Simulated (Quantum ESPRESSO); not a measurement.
# PbSe (Clausthalite): phonons by level of theory, part 2 of 5

Wanted: the same phonon run on PbSe (Clausthalite) at several levels.

Quantum ESPRESSO 7.5; DFT LDA, scalar-relativistic, plane waves, GBRV ultrasoft pseudopotentials.

So far. Step 2 (A first look): A gap of 0.19 eV on this mesh is too small to trust, so smearing is kept; the start stands at -2.3 GPa. Step 4 (Ground state): The cell stands at 0.012 GPa, close enough for phonons.

## 5. Zone-centre response

At q = 0 one unit cell holds all displacements; symmetry groups them into irreducible representations that are solved one by one. With smeared occupations no response to a homogeneous field can be asked.

File ph.in:

```
phonons
 &inputph
    prefix='x',
    outdir='./tmp',
    fildyn='g.dyn',
    tr2_ph=1.0d-18,
    alpha_mix(1)=0.4,
    nmix_ph=8,
 /
0.000000000000 0.000000000000 0.000000000000
```

Launch:

```sh
$ OMP_NUM_THREADS=1 mpirun -n 4 ph.x -nk 4 -in ph.in > ph.out
```

Log:

```text
[banners, grids, parts of the stress and lines that vanish by symmetry left out]
[banner, memory and clock lines left out]
Program PHONON v.7.5

     ./tmp/x.save/

     IMPORTANT: XC functional enforced from input :
     Exchange-correlation= PZ
                           (   1   1   0   0   0   0   0)
     Any further DFT definition will be discarded
     Please, verify this is what you really want

     G-vector sticks info

     Check: negative core charge=   -0.000003

     negative rho (up, down):  1.643E-02 0.000E+00
     Reading collected, re-writing distributed wavefunctions in ./tmp/

     Number and degeneracy of irreps per q-point
       N         xq(1)         xq(2)         xq(3)   N irreps
       1   0.000000000   0.000000000   0.000000000       2
        3   3

     Calculation of q =    0.0000000   0.0000000   0.0000000

     phonons

     bravais-lattice index     =            0
     lattice parameter (alat)  =       8.0661  a.u.
     unit-cell volume          =     371.0832 (a.u.)^3
     number of atoms/cell      =            2
     number of atomic types    =            2
     kinetic-energy cut-off    =      40.0000  Ry
     charge density cut-off    =     240.0000  Ry
     convergence threshold     =      1.0E-18
     beta                      =       0.4000
     number of iterations used =            8
     Exchange-correlation= PZ
                           (   1   1   0   0   0   0   0)

     celldm(1)=    8.06607  celldm(2)=    0.00000  celldm(3)=    0.00000
     celldm(4)=    0.00000  celldm(5)=    0.00000  celldm(6)=    0.00000

     crystal axes: (cart. coord. in units of alat)
               a(1) = ( -0.7071  0.0000  0.7071 )
               a(2) = (  0.0000  0.7071  0.7071 )
               a(3) = ( -0.7071  0.7071  0.0000 )

     reciprocal axes: (cart. coord. in units 2 pi/alat)
               b(1) = ( -0.7071 -0.7071  0.7071 )
               b(2) = (  0.7071  0.7071  0.7071 )
               b(3) = ( -0.7071  0.7071 -0.7071 )

     Atoms inside the unit cell:

     Cartesian axes

     site n.  atom      mass           positions (alat units)
        1  Pb    207.2000   tau(    1) = (    0.00000    0.00000    0.00000  )
        2  Se     78.9710   tau(    2) = (   -0.70711    0.70711    0.70711  )

     Computing dynamical matrix for
                    q = (   0.0000000   0.0000000   0.0000000 )

     49 Sym.Ops. (with q -> -q+G )

     G cutoff =  395.5266  (  23289 G-vectors)     FFT grid: ( 40, 40, 40)
     G cutoff =  263.6844  (  12627 G-vectors)  smooth grid: ( 36, 36, 36)

     number of k points=    72  Gaussian smearing, width (Ry)=  0.0020
                       cart. coord. in units 2pi/alat
        k(    1) = (   0.0000000   0.0000000   0.0000000), wk =   0.0011574
        k(    2) = (  -0.0589256   0.0589256  -0.0589256), wk =   0.0092593
        k(    3) = (  -0.1178511   0.1178511  -0.1178511), wk =   0.0092593
        [... further k-points left out ...]

     PseudoPot. # 1 for Pb read from file:
     ./pseudo/Pb.upf
     Pseudo is Ultrasoft + core correction, Zval = 14.0
     Using radial grid of  899 points,  6 beta functions with:
                l(1) =   0
                l(2) =   0
                l(3) =   1
                l(4) =   1
                l(5) =   2
                l(6) =   2
     Q(r) pseudized with  6 coefficients,  rinner =    1.000   1.000   1.000
                                                       1.000   1.000

     PseudoPot. # 2 for Se read from file:
     ./pseudo/Se.upf
     Pseudo is Ultrasoft + core correction, Zval =  6.0
     Using radial grid of  877 points,  6 beta functions with:
                l(1) =   0
                l(2) =   0
                l(3) =   1
                l(4) =   1
                l(5) =   2
                l(6) =   2
     Q(r) pseudized with  8 coefficients,  rinner =    1.300   1.300   1.300
                                                       1.300   1.300

     Mode symmetry, O_h (m-3m)  point group:

     Atomic displacements:
     There are    2 irreducible representations

     Representation     1      3 modes -  To be done

     Representation     2      3 modes -  To be done

     Alpha used in Ewald sum =   2.3000

     negative rho (up, down):  1.643E-02 0.000E+00

     Representation #   1 modes #   1   2   3

     Self-consistent Calculation
      iter #   1   av.it.:   4.9
      thresh= 1.000E-02 alpha_mix =  0.400 |ddv_scf|^2 =  1.007E-07
      iter #   2   av.it.:  14.2
      thresh= 3.173E-05 alpha_mix =  0.400 |ddv_scf|^2 =  1.285E-08
      iter #   3   av.it.:  14.6
      thresh= 1.133E-05 alpha_mix =  0.400 |ddv_scf|^2 =  1.644E-09
      iter #   4   av.it.:  15.8
      thresh= 4.055E-06 alpha_mix =  0.400 |ddv_scf|^2 =  3.171E-11
      iter #   5   av.it.:  16.0
      thresh= 5.631E-07 alpha_mix =  0.400 |ddv_scf|^2 =  1.033E-12
      iter #   6   av.it.:  16.8
      thresh= 1.016E-07 alpha_mix =  0.400 |ddv_scf|^2 =  1.482E-14
      iter #   7   av.it.:  17.2
      thresh= 1.217E-08 alpha_mix =  0.400 |ddv_scf|^2 =  9.528E-16
      iter #   8   av.it.:  17.3
      thresh= 3.087E-09 alpha_mix =  0.400 |ddv_scf|^2 =  4.308E-18
      iter #   9   av.it.:  16.2
      thresh= 2.076E-10 alpha_mix =  0.400 |ddv_scf|^2 =  6.465E-19

     End of self-consistent calculation

     Convergence has been achieved

     Representation #   2 modes #   4   5   6

     Self-consistent Calculation
      iter #   1   av.it.:   7.7
      thresh= 1.000E-02 alpha_mix =  0.400 |ddv_scf|^2 =  2.329E-06
      iter #   2   av.it.:  14.3
      thresh= 1.526E-04 alpha_mix =  0.400 |ddv_scf|^2 =  2.972E-08
      iter #   3   av.it.:  16.7
      thresh= 1.724E-05 alpha_mix =  0.400 |ddv_scf|^2 =  2.639E-09
      iter #   4   av.it.:  17.1
      thresh= 5.137E-06 alpha_mix =  0.400 |ddv_scf|^2 =  1.506E-10
      iter #   5   av.it.:  17.2
      thresh= 1.227E-06 alpha_mix =  0.400 |ddv_scf|^2 =  2.672E-12
      iter #   6   av.it.:  16.1
      thresh= 1.635E-07 alpha_mix =  0.400 |ddv_scf|^2 =  8.129E-14
      iter #   7   av.it.:  16.2
      thresh= 2.851E-08 alpha_mix =  0.400 |ddv_scf|^2 =  1.852E-15
      iter #   8   av.it.:  16.8
      thresh= 4.303E-09 alpha_mix =  0.400 |ddv_scf|^2 =  4.714E-18
      iter #   9   av.it.:  15.3
      thresh= 2.171E-10 alpha_mix =  0.400 |ddv_scf|^2 =  1.396E-18
      iter #  10   av.it.:  16.6
      thresh= 1.181E-10 alpha_mix =  0.400 |ddv_scf|^2 =  3.088E-21

     End of self-consistent calculation

     Convergence has been achieved

     Number of q in the star =    1
     List of q in the star:
          1   0.000000000   0.000000000   0.000000000

     Diagonalizing the dynamical matrix

     q = (    0.000000000   0.000000000   0.000000000 )

 **************************************************************************
     freq (    1) =      -0.135201 [THz] =      -4.509816 [cm-1]
     freq (    2) =      -0.135201 [THz] =      -4.509816 [cm-1]
     freq (    3) =      -0.135201 [THz] =      -4.509816 [cm-1]
     freq (    4) =       1.222529 [THz] =      40.779163 [cm-1]
     freq (    5) =       1.222529 [THz] =      40.779163 [cm-1]
     freq (    6) =       1.222529 [THz] =      40.779163 [cm-1]
 **************************************************************************

     Mode symmetry, O_h (m-3m)  point group:

     freq (   1-   3) =         -4.5  [cm-1]   --> T_1u G_15  G_4- I
     freq (   4-   6) =         40.8  [cm-1]   --> T_1u G_15  G_4- I
```

Wall time 3.3 min (4 MPI ranks of Intel Xeon Platinum 8259CL at 2.50GHz (Skylake/Cascade Lake), shared host).

Read from the output:

```
largest acoustic frequency at the zone centre before the sum rule : -4.51 cm⁻¹
highest optical zone-centre mode (no LO-TO term)                  : 40.78 cm⁻¹
lowest optical zone-centre mode                                   : 40.78 cm⁻¹
```

The acoustic modes at Γ come out as far as 4.5 cm⁻¹ from zero, where they should vanish, a small numerical error.

## 6. Modes with the sum rule

A rigid shift of the crystal must cost nothing, but grids and finite bases break this; the acoustic sum rule is imposed before the matrix is diagonalised again.

File dynmat.in:

```
 &input
    fildyn='g.dyn',
    asr='simple',
    fileig='dynmat.eig',
 /
```

Launch:

```sh
$ dynmat.x -in dynmat.in > dynmat.out
```

Log:

```text
[banner, memory and clock lines left out]
Program DYNMAT v.7.5

     Reading Dynamical Matrix from file g.dyn
     ...Force constants read
     ...epsilon and Z* not read (not found on file)
     A direction for q was not specified:TO-LO splitting will be absent

     Polarizability (A^3 units)
     multiply by 1.000000 for Clausius-Mossotti correction
         0.000000    0.000000    0.000000
         0.000000    0.000000    0.000000
         0.000000    0.000000    0.000000

     IR activities are in (D/A)^2/amu units

# mode   [cm-1]    [THz]      IR
    1     -0.00   -0.0000    0.0000
    2     -0.00   -0.0000    0.0000
    3      0.00    0.0000    0.0000
    4     41.29    1.2380    0.0000
    5     41.29    1.2380    0.0000
    6     41.29    1.2380    0.0000
```

Elapsed: 0.65 s, on 1 thread.

Numbers from this step:

```yaml
highest_optical_zone_centre_mode_no_lo_to_term: 41.29 cm⁻¹
lowest_optical_zone_centre_mode: 41.29 cm⁻¹
```

Unit eigenvectors of the mass-weighted matrix after the sum rule; no LO-TO term. The modes at Γ (shares of kinetic energy by element, %):

```
mode  frequency (cm⁻¹)  symmetry  Pb %  Se %
   1               0.0  acoustic    72    28
   2               0.0  acoustic    72    28
   3               0.0  acoustic    72    28
   4              41.3       T1u    28    72
   5              41.3       T1u    28    72
   6              41.3       T1u    28    72
```

Displacements in mode 4 (41.3 cm⁻¹), the largest set to 1:
```
Pb1  0.00  0.00 -0.38
Se2  0.00  0.00  1.00
```

The rule also moves an optical mode by 0.5 cm⁻¹.

## 7. Relaxation, PBE, GBRV ultrasoft

Each level has its own equilibrium cell, and frequencies belong to that cell.

The potential files change with the level, under the same file names as before.

This step: DFT PBE, scalar-relativistic, plane waves, GBRV ultrasoft pseudopotentials (Quantum ESPRESSO 7.5).

File relax.in:

```
 &control
    calculation='vc-relax',
    prefix='x',
    outdir='./tmp',
    pseudo_dir='./pseudo',
    tprnfor=.true.,
    tstress=.true.,
    forc_conv_thr=2.0d-05,
    etot_conv_thr=1.0d-07,
    nstep=40,
 /
 &system
    ibrav=0,
    nat=2,
    ntyp=2,
    ecutwfc=48,
    ecutrho=288.0,
    occupations='smearing',
    smearing='gaussian',
    degauss=0.002,
 /
 &electrons
    conv_thr=1.0d-11,
    mixing_beta=0.7,
    electron_maxstep=100,
 /
 &ions
 /
 &cell
    press_conv_thr=0.2,
 /
ATOMIC_SPECIES
 Pb    207.2000  Pb.upf
 Se     78.9710  Se.upf
CELL_PARAMETERS angstrom
    -3.018201426    0.000000000    3.018201426
     0.000000000    3.018201426    3.018201426
    -3.018201426    3.018201426    0.000000000
ATOMIC_POSITIONS crystal
 Pb     0.000000000   0.000000000   0.000000000
 Se     0.500000000   0.500000000   0.500000000
K_POINTS automatic
 10 10 10 0 0 0
```

Launch:

```sh
$ OMP_NUM_THREADS=1 mpirun -n 4 pw.x -nk 4 -in relax.in > relax.out
```

Log:

```text
[banners, grids, parts of the stress and lines that vanish by symmetry left out]
[banner, memory and clock lines left out]
Program PWSCF v.7.5

[...]
kinetic-energy cutoff     =      48.0000  Ry
     charge density cutoff     =     288.0000  Ry
     scf convergence threshold =      1.0E-11
[...]
energy convergence thresh.=      1.0E-07
     force convergence thresh. =      2.0E-05
     press convergence thresh. =      2.0E-01
     Exchange-correlation= SLA  PW   PBE  PBE
                           (   1   4   3   4   0   0   0)
[...]
48 Sym. Ops., with inversion, found
[...]
number of k points=    47  Gaussian smearing, width (Ry)=  0.0020
[...]
End of self-consistent calculation
[...]
the Fermi energy is     8.9698 ev
!    total energy              =    -207.83770486 Ry
[...]
Exchange-correlation= SLA  PW   PBE  PBE
                           (   1   4   3   4   0   0   0)
[...]
48 Sym. Ops., with inversion, found
[...]
number of k points=    47  Gaussian smearing, width (Ry)=  0.0020
[...]
c_bands:  1 eigenvalues not converged
     c_bands:  1 eigenvalues not converged
[...]
c_bands:  1 eigenvalues not converged
[...]
End of self-consistent calculation
[...]
the Fermi energy is     7.6895 ev
!    total energy              =    -207.84293908 Ry
[...]
convergence has been achieved in  14 iterations
[...]
atom    1 type  1   force =     0.00000000    0.00000000    0.00000000
     atom    2 type  2   force =     0.00000000    0.00000000    0.00000000
     Total force =     0.000000     Total SCF correction =     0.000000
[...]
total   stress  (Ry/bohr**3)                   (kbar)     P=        0.06
[...]
XML data file, charge density, pseudopotentials, collected wavefunctions
```

Wall time 77 s (4 MPI ranks); 5.1 min of CPU time.

Step by step:

```
step  energy less that of the first step (eV)  largest force (eV/Å)  pressure (GPa)  volume (Å³)
   1                                   0.0000                0.0000            4.89        54.99
   2                                  -0.0352                0.0000            3.29        56.37
   3                                  -0.0593                0.0000            1.73        57.92
   4                                  -0.0696                0.0000            0.16        59.73
   5                                  -0.0697                0.0000            0.01        59.92
   6                                  -0.0697                0.0000            0.00        59.93
   7                                  -0.0712                0.0000            0.01        59.93
```

```
conventional cell, symmetrised  before  after  change
                         a (Å)   6.036  6.212  +2.9 %
                         b (Å)   6.036  6.212  +2.9 %
                         c (Å)   6.036  6.212  +2.9 %
              volume (Å³/atom)   27.49  29.96  +9.0 %
```

Final coordinates:

```xyz
2
Lattice="-3.1060 0.0000 3.1060 0.0000 3.1060 3.1060 -3.1060 3.1060 0.0000" Properties=species:S:1:pos:R:3 pbc="T T T"
Pb    0.0000    0.0000    0.0000
Se   -3.1060    3.1060    3.1060
```

Numbers from this step:

```
volume per atom   : 29.96 Å³
pressure          : 0.006000 GPa
gap on the k-mesh : 0.4318 eV
```

The volume changes by +9.0 % from the cell with which this run began.

## 8. Self-consistent run for the response, PBE, GBRV ultrasoft

File scf.in:

```
 &control
    calculation='scf',
    prefix='x',
    outdir='./tmp',
    pseudo_dir='./pseudo',
    tprnfor=.true.,
    tstress=.true.,
 /
 &system
    ibrav=0,
    nat=2,
    ntyp=2,
    ecutwfc=40.0,
    ecutrho=240.0,
    occupations='smearing',
    smearing='gaussian',
    degauss=0.002,
 /
 &electrons
    conv_thr=1.0d-12,
    mixing_beta=0.7,
    electron_maxstep=100,
 /
ATOMIC_SPECIES
 Pb    207.2000  Pb.upf
 Se     78.9710  Se.upf
CELL_PARAMETERS angstrom
    -3.105960625    0.000000000    3.105960625
     0.000000000    3.105960625    3.105960625
    -3.105960625    3.105960625    0.000000000
ATOMIC_POSITIONS crystal
 Pb     0.000000000   0.000000000   0.000000000
 Se     0.500000000   0.500000000   0.500000000
K_POINTS automatic
 12 12 12 0 0 0
```

Launch:

```sh
$ OMP_NUM_THREADS=1 mpirun -n 4 pw.x -nk 4 -in scf.in > scf.out
```

Log:

```text
[banners, grids, parts of the stress and lines that vanish by symmetry left out]
[banner, memory and clock lines left out]
Program PWSCF v.7.5

[...]
kinetic-energy cutoff     =      40.0000  Ry
     charge density cutoff     =     240.0000  Ry
     scf convergence threshold =      1.0E-12
[...]
Exchange-correlation= SLA  PW   PBE  PBE
                           (   1   4   3   4   0   0   0)
[...]
48 Sym. Ops., with inversion, found
[...]
number of k points=    72  Gaussian smearing, width (Ry)=  0.0020
[...]
End of self-consistent calculation
[...]
the Fermi energy is     7.6862 ev
!    total energy              =    -207.84261687 Ry
[...]
convergence has been achieved in  12 iterations
[...]
atom    1 type  1   force =     0.00000000    0.00000000    0.00000000
     atom    2 type  2   force =     0.00000000    0.00000000    0.00000000
     Total force =     0.000000     Total SCF correction =     0.000000
[...]
total   stress  (Ry/bohr**3)                   (kbar)     P=        0.28
[...]
XML data file, charge density, pseudopotentials, collected wavefunctions
```

Wall time 18 s (4 MPI ranks).

Read from the output:

| Quantity | Value |
| --- | --- |
| pressure | 0.02800 GPa |
| gap on the k-mesh | 0.4317 eV |

## 9. Ground state, PBE, GBRV ultrasoft

scf.in: that of step 8 with these lines changed.

```diff
@@ -14,5 +14,4 @@
     ecutrho=240.0,
-    occupations='smearing',
-    smearing='gaussian',
-    degauss=0.002,
+    occupations='fixed',
+    nbnd=12,
  /
```

Log:

```text
[banners, grids, parts of the stress and lines that vanish by symmetry left out]
[banner, memory and clock lines left out]
Program PWSCF v.7.5

[...]
kinetic-energy cutoff     =      40.0000  Ry
     charge density cutoff     =     240.0000  Ry
     scf convergence threshold =      1.0E-12
[...]
Exchange-correlation= SLA  PW   PBE  PBE
                           (   1   4   3   4   0   0   0)
[...]
48 Sym. Ops., with inversion, found
[...]
number of k points=    72
[...]
End of self-consistent calculation
[...]
highest occupied, lowest unoccupied level (ev):     7.4915    7.9232
!    total energy              =    -207.84261687 Ry
[...]
convergence has been achieved in  12 iterations
[...]
atom    1 type  1   force =    -0.00000000   -0.00000000    0.00000000
     atom    2 type  2   force =    -0.00000000    0.00000000   -0.00000000
     Total force =     0.000000     Total SCF correction =     0.000000
[...]
total   stress  (Ry/bohr**3)                   (kbar)     P=        0.28
[...]
XML data file, charge density, pseudopotentials, collected wavefunctions
```

Wall time 17 s (4 MPI ranks).

## 10. Linear response at Γ, PBE, GBRV ultrasoft

It starts from a fresh copy of the ground state of step 9.

ph.in: that of step 5 with these lines changed.

```diff
@@ -6,4 +6,3 @@
     tr2_ph=1.0d-18,
-    alpha_mix(1)=0.4,
-    nmix_ph=8,
+    epsil=.true.,
  /
```

Launch:

```sh
$ OMP_NUM_THREADS=1 mpirun -n 4 ph.x -nk 4 -in ph.in > ph.out
```

Log:

```text
[banners, grids, parts of the stress and lines that vanish by symmetry left out]
[banner, memory and clock lines left out]
Program PHONON v.7.5

[...]
Exchange-correlation= PBE
                           (   1   4   3   4   0   0   0)
[...]
kinetic-energy cut-off    =      40.0000  Ry
     charge density cut-off    =     240.0000  Ry
     convergence threshold     =      1.0E-18
[...]
Exchange-correlation= PBE
                           (   1   4   3   4   0   0   0)
[...]
q = (   0.0000000   0.0000000   0.0000000 )
     49 Sym.Ops. (with q -> -q+G )
     G cutoff =  418.8622  (  25509 G-vectors)     FFT grid: ( 45, 45, 45)
     G cutoff =  279.2414  (  13803 G-vectors)  smooth grid: ( 36, 36, 36)
     number of k points=    72
[...]
Mode symmetry, O_h (m-3m)  point group:
[...]
Dielectric constant
[...]
End of electric fields calculation
          Dielectric constant in cartesian axis
[...]
Ey  (       -0.00000        4.76158        0.00000 )
      Ez  (       -0.00000        0.00000        4.76158 )
           atom    2  Se    Mean Z*:       -4.76111
      Ex  (       -4.76111       -0.00000       -0.00000 )
      Ey  (       -0.00000       -4.76111        0.00000 )
      Ez  (       -0.00000        0.00000       -4.76111 )
          Effective charges Sum: Mean:        0.00047
[...]
Effective charges (d Force / dE) in cartesian axis with asr applied:
           atom    1  Pb    Mean Z*:        4.76134
[...]
atom    2  Se    Mean Z*:       -4.76134
[...]
q = (    0.000000000   0.000000000   0.000000000 )
[...]
freq (    1) =      -0.028756 [THz] =      -0.959207 [cm-1]
     freq (    2) =      -0.028756 [THz] =      -0.959207 [cm-1]
     freq (    3) =      -0.028756 [THz] =      -0.959207 [cm-1]
     freq (    4) =       0.922408 [THz] =      30.768229 [cm-1]
     freq (    5) =       0.922408 [THz] =      30.768229 [cm-1]
     freq (    6) =       0.922408 [THz] =      30.768229 [cm-1]
[...]
Mode symmetry, O_h (m-3m)  point group:
     freq (   1-   3) =         -1.0  [cm-1]   --> T_1u G_15  G_4- I
     freq (   4-   6) =         30.8  [cm-1]   --> T_1u G_15  G_4- I
```

It took 5.2 min on 4 MPI ranks.

Read from the output:

* miss of the charge sum rule: 4.70e-4 e
* largest acoustic frequency at the zone centre before the sum rule: -0.96 cm⁻¹
* highest optical zone-centre mode (no LO-TO term): 30.77 cm⁻¹
* lowest optical zone-centre mode: 30.77 cm⁻¹
* mean high-frequency dielectric constant: 20.60
* largest Born charge in size (third of the trace): 4.762 e

Born charge (rows field, columns displacement), before the sum rule (e), principal values of the symmetric part by kind of site:

```
atom  atoms with these values    low  middle   high   mean
 Pb1                        1   4.76    4.76   4.76   4.76
 Se2                        1  -4.76   -4.76  -4.76  -4.76
```

In full for Pb1:

```
4.76 0.00 0.00
0.00 4.76 0.00
0.00 0.00 4.76
```

The acoustic modes at Γ come out as far as 1.0 cm⁻¹ from zero, where they should vanish, a small numerical error; the Born charges miss their sum rule by 4.7e-4 e, which is good.

(Continued in part 3 of 5.)

[Host names and launcher messages were left out of these logs when they were recorded.]

[Logs are printed without paths, hosts, clocks, repeated set-up lines and the standing remarks that a program may print on its own settings, such as how far it seeks lower states.]

[Hosts, paths, dates, database ids (printed as entryN), source tags and the programs' standing remarks are cut or masked in the printed files.]
